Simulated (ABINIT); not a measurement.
# LiHF2 (R-3m): G0W0 in ABINIT against the bands in the screening

Aim: move the bands in the screening of a G0W0 run on LiHF2 (R-3m) over a wide range.

Main program and level: ABINIT 10.8.3; LDA and many-body steps on it, plane waves.

**1. Starting point**

Symmetry: R-3m, No. 166, trigonal system. The conventional cell has a = 2.934 Å, b = 2.934 Å, c = 13.100 Å, α = 90.00°, β = 90.00°, γ = 120.00°. Nearest to Li lie 6 F at 1.99 Å. Nearest to H lie 2 F at 1.14 Å. Nearest to F lie 1 H at 1.14 Å and 3 Li at 1.99 Å. Farther neighbours and most contacts between anions are not listed.

The cell and positions are those that the Materials Project relaxed with its own functionals (PBE, PBE+U or r2SCAN), kept fixed.

**2. Screening, 4×4×4 mesh, 17 bands, screening to 106.1 eV**

This step: ABINIT 10.8.3; RPA screening on LDA, plane waves, norm-conserving pseudopotentials.

The RPA dielectric matrix is built and inverted for each q.

Input file run.abi:

```
acell 3*1.0 Angstrom
rprim 
  1.466983587415 0.846963369091 4.366688724100
  -1.466983587415 0.846963369091 4.366688724100
  0.000000000000 -1.693926738182 4.366688724100
ntypat 3
znucl 3 1 9
natom 4
typat 1 2 3 3
xred 
  0.000000000000 0.000000000000 0.000000000000
  0.500000000000 0.500000000000 0.500000000000
  0.413301880000 0.413301880000 0.413301880000
  0.586698120000 0.586698120000 0.586698120000
pp_dirpath "pseudos"
pseudos "Li.upf, H.upf, F.upf"
ecut 36
ngkpt 4 4 4
nshiftk 1
shiftk 0 0 0
kptopt 1
chksymbreak 0
istwfk *1
occopt 1
irdwfk 1
optdriver 3
nband 17
ecuteps 3.9
inclvkb 2
awtr 1
symchi 1
indata_prefix "in"
outdata_prefix "out"
tmpdata_prefix "tmp"
```

On the command line:

```
$ OMP_NUM_THREADS=1 mpirun -n 4 abinit run.abi > log
```

Output:

```text
.Version 10.8.3 of ABINIT. v10.8.2 released Aug 2026.

 Symmetries : space group R-3 m (#166); Bravais hR (rhombohedral)
[... echo of the input left out ...]
== DATASET  1 ==================================================================
-   mpi_nproc: 4, omp_nthreads: 1 (-1 if OMP is not activated)

--- !DatasetInfo
iteration_state: {dtset: 1, }
dimensions: {natom: 4, nkpt: 13, mband: 17, nsppol: 1, nspinor: 1, nspden: 1, mpw: 2290, }
cutoff_energies: {ecut:  36.0, pawecutdg:  -1.0, }
electrons: {nelect:   1.80000000E+01, charge:   0.00000000E+00, occopt:   1.00000000E+00, tsmear:   1.00000000E-02, }

 SCREENING: Calculation of the susceptibility and dielectric matrices

 Based on a program developped by R.W. Godby, V. Olevano, G. Onida, and L. Reining.
 Incorporated in ABINIT by V. Olevano, G.-M. Rignanese, and M. Torrent.
.Using double precision arithmetic ; gwpc =  8

[... cell and pseudopotentials left out ...]
--------------------------------------------------------------------------------

 ==== K-mesh for the wavefunctions ====
 Number of points in the irreducible wedge :    13
[... list of points left out ...]
 Together with 12 symmetry operations and time-reversal symmetry
 yields    64 points in the full Brillouin Zone.

 ==== Q-mesh for the screening function ====
 Number of points in the irreducible wedge :    13
[... list of points left out ...]
 Together with 12 symmetry operations and time-reversal symmetry
 yields    64 points in the full Brillouin Zone.

 setmesh: FFT mesh size selected  =    32x   32x   32
          total number of points  =        32768

 vcoul_init : cutoff-mode = AUXILIARY_FUNCTION
 q-points for optical limit:   1
     1)      0.000010    0.000020    0.000030

- screening: taking advantage of time-reversal symmetry
- Maximum band index for partially occupied states nbvw = 9
- Remaining bands to be divided among processors   nbcw = 8
- Number of bands treated by each node ~2

 Number of electrons calculated from density =   18.0000; Expected =   18.0000
 average of density, n =  0.081937
 r_s =    1.4283
 omega_plasma =   27.6119 [eV]

 calculating chi0 at frequencies [eV] :
  1    0.000000E+00    0.000000E+00
  2    0.000000E+00    2.761194E+01

--------------------------------------------------------------------------------
  q-point number  1        q = ( 0.000000, 0.000000, 0.000000) [r.l.u.]
--------------------------------------------------------------------------------
[... chi0 elements left out ...]
 For q-point:  0.000010 0.000020 0.000030
  dielectric constant =   1.8025
  dielectric constant without local fields =   1.8444

  Average fulfillment of the sum rule on Im[epsilon] for q-point    1 :     16.06  [%]
[... wings left out ...]
  q-point number  2        q = ( 0.250000, 0.000000, 0.000000) [r.l.u.]
--------------------------------------------------------------------------------
[... chi0 elements left out ...]
  Average fulfillment of the sum rule on Im[epsilon] for q-point    2 :     23.68  [%]

 [... 11 further q-points ...]
```

Run time: 4.5 s. Hardware: 4 MPI ranks of Arm Neoverse V2, shared host; peak memory 0.62 GiB; 18 s of CPU time.

This step gave:

| Property | Result |
| --- | --- |
| ε∞ with local fields, on this mesh, along the program's q direction | 1.802 |
| the same without local fields | 1.844 |
| plasma frequency | 27.61 eV |
| plane waves in the screening matrix | 85 |

Local fields lower ε∞ by 2 %.

**3. 17 bands**

The self-energy is evaluated for the states that the input lists, and the levels follow from it, in one-shot runs by the linearised quasiparticle equation.

This step: G0W0 on LDA, plane waves, norm-conserving pseudopotentials.

run.abi: that of step 2 with these lines changed.

```diff
@@ -25,8 +25,17 @@
 irdwfk 1
-optdriver 3
-nband 17
+optdriver 4
+nband 22
+gwcalctyp 0
+ecutsigx 36
+symsigma 1
+nkptgw 2
+kptgw 
+  0.5000000000 0.5000000000 0.5000000000
+  0.0000000000 0.0000000000 0.0000000000
+bdgw 
+  8 11
+  8 11
 ecuteps 3.9
-inclvkb 2
-awtr 1
-symchi 1
+irdscr 1
+ppmodel 1
 indata_prefix "in"
```

Output:

```text
.Version 10.8.3 of ABINIT. v10.8.2 released Aug 2026.

 Symmetries : space group R-3 m (#166); Bravais hR (rhombohedral)
[... echo of the input left out ...]
== DATASET  1 ==================================================================
-   mpi_nproc: 4, omp_nthreads: 1 (-1 if OMP is not activated)

--- !DatasetInfo
iteration_state: {dtset: 1, }
dimensions: {natom: 4, nkpt: 13, mband: 22, nsppol: 1, nspinor: 1, nspden: 1, mpw: 2290, }
cutoff_energies: {ecut:  36.0, pawecutdg:  -1.0, }
electrons: {nelect:   1.80000000E+01, charge:   0.00000000E+00, occopt:   1.00000000E+00, tsmear:   1.00000000E-02, }

 SIGMA: Calculation of the GW corrections

 Based on a program developped by R.W. Godby, V. Olevano, G. Onida, and L. Reining.
 Incorporated in ABINIT by V. Olevano, G.-M. Rignanese, and M. Torrent.
.Using double precision arithmetic ; gwpc =  8

[... cell and pseudopotentials left out ...]
--------------------------------------------------------------------------------

 ==== K-mesh for the wavefunctions ====
 Number of points in the irreducible wedge :    13
[... list of points left out ...]
 Together with 12 symmetry operations and time-reversal symmetry
 yields    64 points in the full Brillouin Zone.

 ==== Q-mesh for screening function ====
 Number of points in the irreducible wedge :    13
[... list of points left out ...]
 Together with 12 symmetry operations and time-reversal symmetry
 yields    64 points in the full Brillouin Zone.

 vcoul_init : cutoff-mode = AUXILIARY_FUNCTION
 q-points for optical limit:   1
     1)      0.000010    0.000020    0.000030
 setmesh: FFT mesh size selected  =    48x   48x   48
          total number of points  =       110592

 Number of electrons calculated from density =   18.0000; Expected =   18.0000
 average of density, n =  0.081937
 r_s =    1.4283
 omega_plasma =   27.6119 [eV]

 === KS Band Gaps ===
  >>>> For spin  1
   Minimum direct gap =   8.3056 [eV], located at k-point      :   0.0000  0.0000  0.0000
   Fundamental gap    =   8.1022 [eV], Top of valence bands at :   0.5000  0.5000  0.5000
                                       Bottom of conduction at :   0.0000  0.0000  0.0000
 SIGMA fundamental parameters:
 PLASMON POLE MODEL  1
 number of plane-waves for SigmaX                 2267
 number of plane-waves for SigmaC and W             85
 number of plane-waves for wavefunctions          2267
 number of bands                                    22
 number of independent spin polarizations            1
 number of spinorial components                      1
 number of k-points in IBZ                          13
 number of q-points in IBZ                          13
 number of symmetry operations                      12
 number of k-points in BZ                           64
 number of q-points in BZ                           64
 number of frequencies for dSigma/dE                 9
 frequency step for dSigma/dE [eV]                0.25
 number of omega for Sigma on real axis              0
 max omega for Sigma on real axis  [eV]           0.00
 zcut for avoiding poles [eV]                     0.10

 EPSILON^-1 parameters (SCR file):
 dimension of the eps^-1 matrix on file             85
 dimension of the eps^-1 matrix used                85
 number of plane-waves for wavefunctions          2267
 number of bands                                    17
 number of q-points in IBZ                          13
 number of frequencies                               2
 number of real frequencies                          1
 number of imag frequencies                          1

 matrix elements of self-energy operator (all in [eV])

 Perturbative Calculation

--- !SelfEnergy_ee
iteration_state: {dtset: 1, }
kpoint     : [   0.500,    0.500,    0.500, ]
spin       : 1
KS_gap     :    8.980
QP_gap     :   14.551
Delta_QP_KS:    5.571
data: !SigmaeeData |
     Band     E0 <VxcDFT>   SigX SigC(E0)      Z dSigC/dE  Sig(E)    E-E0       E
        8  -2.764 -22.870 -31.005   4.801   0.826  -0.210 -25.624  -2.754  -5.518
        9  -2.764 -22.870 -31.005   4.801   0.826  -0.210 -25.624  -2.754  -5.518
       10   6.216 -10.500  -5.353  -2.021   0.901  -0.110  -7.683   2.817   9.033
       11   9.482 -12.487  -6.738  -2.195   0.893  -0.120  -9.314   3.173  12.655

--- !SelfEnergy_ee
iteration_state: {dtset: 1, }
kpoint     : [   0.000,    0.000,    0.000, ]
spin       : 1
KS_gap     :    8.306
QP_gap     :   13.804
Delta_QP_KS:    5.498
data: !SigmaeeData |
     Band     E0 <VxcDFT>   SigX SigC(E0)      Z dSigC/dE  Sig(E)    E-E0       E
        8  -2.967 -22.668 -30.855   4.809   0.826  -0.211 -25.457  -2.790  -5.757
        9  -2.967 -22.668 -30.855   4.809   0.826  -0.211 -25.457  -2.790  -5.757
       10   5.338 -11.080  -6.071  -2.007   0.902  -0.109  -8.372   2.709   8.047
       11  10.038  -9.600  -3.792  -2.249   0.905  -0.105  -6.379   3.220  13.259

== END DATASET(S) ==============================================================
================================================================================

 -outvars: echo values of variables after computation  --------
           etotal      0.0000000000E+00
            nband          22
             nkpt          13
          spgroup         166
 [... the other variables as echoed above ...]

 Calculation completed.
```

Run time: 2.7 s. Hardware: 4 MPI ranks; peak memory 0.2 GiB.

This step gave:

* G0W0 gap on the points computed: 13.57 eV
* starting gap on the mesh: 8.102 eV
* k of the valence top: 0.5, 0.5, 0.5
* k of the conduction bottom: 0, 0, 0
* Z at the valence top: 0.826
* Z at the conduction bottom: 0.902
* least direct G0W0 gap on the computed points: 13.80 eV

The gap on the mesh goes from 8.10 eV to 13.57 eV, a correction of +5.46 eV.

**4. Screening, 4×4×4 mesh, 22 bands, screening to 106.1 eV**

This step: RPA screening on LDA, plane waves, norm-conserving pseudopotentials.

run.abi: that of step 3 with these lines changed.

```diff
@@ -25,17 +25,8 @@
 irdwfk 1
-optdriver 4
+optdriver 3
 nband 22
-gwcalctyp 0
-ecutsigx 36
-symsigma 1
-nkptgw 2
-kptgw 
-  0.5000000000 0.5000000000 0.5000000000
-  0.0000000000 0.0000000000 0.0000000000
-bdgw 
-  8 11
-  8 11
 ecuteps 3.9
-irdscr 1
-ppmodel 1
+inclvkb 2
+awtr 1
+symchi 1
 indata_prefix "in"
```

Output:

```text
.Version 10.8.3 of ABINIT. v10.8.2 released Aug 2026.

 Symmetries : space group R-3 m (#166); Bravais hR (rhombohedral)
[... echo of the input left out ...]
== DATASET  1 ==================================================================
-   mpi_nproc: 4, omp_nthreads: 1 (-1 if OMP is not activated)

--- !DatasetInfo
iteration_state: {dtset: 1, }
dimensions: {natom: 4, nkpt: 13, mband: 22, nsppol: 1, nspinor: 1, nspden: 1, mpw: 2290, }
cutoff_energies: {ecut:  36.0, pawecutdg:  -1.0, }
electrons: {nelect:   1.80000000E+01, charge:   0.00000000E+00, occopt:   1.00000000E+00, tsmear:   1.00000000E-02, }

 SCREENING: Calculation of the susceptibility and dielectric matrices

 Based on a program developped by R.W. Godby, V. Olevano, G. Onida, and L. Reining.
 Incorporated in ABINIT by V. Olevano, G.-M. Rignanese, and M. Torrent.
.Using double precision arithmetic ; gwpc =  8

[... cell and pseudopotentials left out ...]
--------------------------------------------------------------------------------

 ==== K-mesh for the wavefunctions ====
 Number of points in the irreducible wedge :    13
[... list of points left out ...]
 Together with 12 symmetry operations and time-reversal symmetry
 yields    64 points in the full Brillouin Zone.

 ==== Q-mesh for the screening function ====
 Number of points in the irreducible wedge :    13
[... list of points left out ...]
 Together with 12 symmetry operations and time-reversal symmetry
 yields    64 points in the full Brillouin Zone.

 setmesh: FFT mesh size selected  =    32x   32x   32
          total number of points  =        32768

 vcoul_init : cutoff-mode = AUXILIARY_FUNCTION
 q-points for optical limit:   1
     1)      0.000010    0.000020    0.000030

- screening: taking advantage of time-reversal symmetry
- Maximum band index for partially occupied states nbvw = 9
- Remaining bands to be divided among processors   nbcw = 13
- Number of bands treated by each node ~3

 Number of electrons calculated from density =   18.0000; Expected =   18.0000
 average of density, n =  0.081937
 r_s =    1.4283
 omega_plasma =   27.6119 [eV]

 calculating chi0 at frequencies [eV] :
  1    0.000000E+00    0.000000E+00
  2    0.000000E+00    2.761194E+01

--------------------------------------------------------------------------------
  q-point number  1        q = ( 0.000000, 0.000000, 0.000000) [r.l.u.]
--------------------------------------------------------------------------------
[... chi0 elements left out ...]
 For q-point:  0.000010 0.000020 0.000030
  dielectric constant =   1.8616
  dielectric constant without local fields =   1.9196

  Average fulfillment of the sum rule on Im[epsilon] for q-point    1 :     22.63  [%]
[... wings left out ...]
  q-point number  2        q = ( 0.250000, 0.000000, 0.000000) [r.l.u.]
--------------------------------------------------------------------------------
[... chi0 elements left out ...]
  Average fulfillment of the sum rule on Im[epsilon] for q-point    2 :     32.07  [%]

 [... 11 further q-points ...]
```

Elapsed: 7 s, on 4 MPI ranks; peak memory 0.65 GiB.

Numbers from this step:

| Property | Result |
| --- | --- |
| ε∞ with local fields, on this mesh, along the program's q direction | 1.862 |
| the same without local fields | 1.920 |
| plasma frequency | 27.61 eV |
| plane waves in the screening matrix | 85 |

(Continued in part 2 of 2.)

[Paths, hosts, dates, memory and timing lines, banners, echoed tables and standing remarks are left out of the program output.]

[Logs are printed without paths, hosts, clocks, repeated set-up lines and the standing remarks that a program may print on its own settings, such as how far it seeks lower states.]

[Runs of the session that timed out or met a known fault of the program may be left out.]

[Hosts, paths, dates, database ids (printed as entryN), source tags and the programs' standing remarks are cut or masked in the printed files.]

[G0W0 gaps are taken among the corrected bands and points alone; a level outside them can change the order at an edge.]

[Where the unnamed code stands beside ABINIT at settings called matched, ABINIT's density can come from a denser mesh and the files from another edition; pairs whose starting gaps differed by over 0.03 eV were left out, so agreement reads better than it is.]
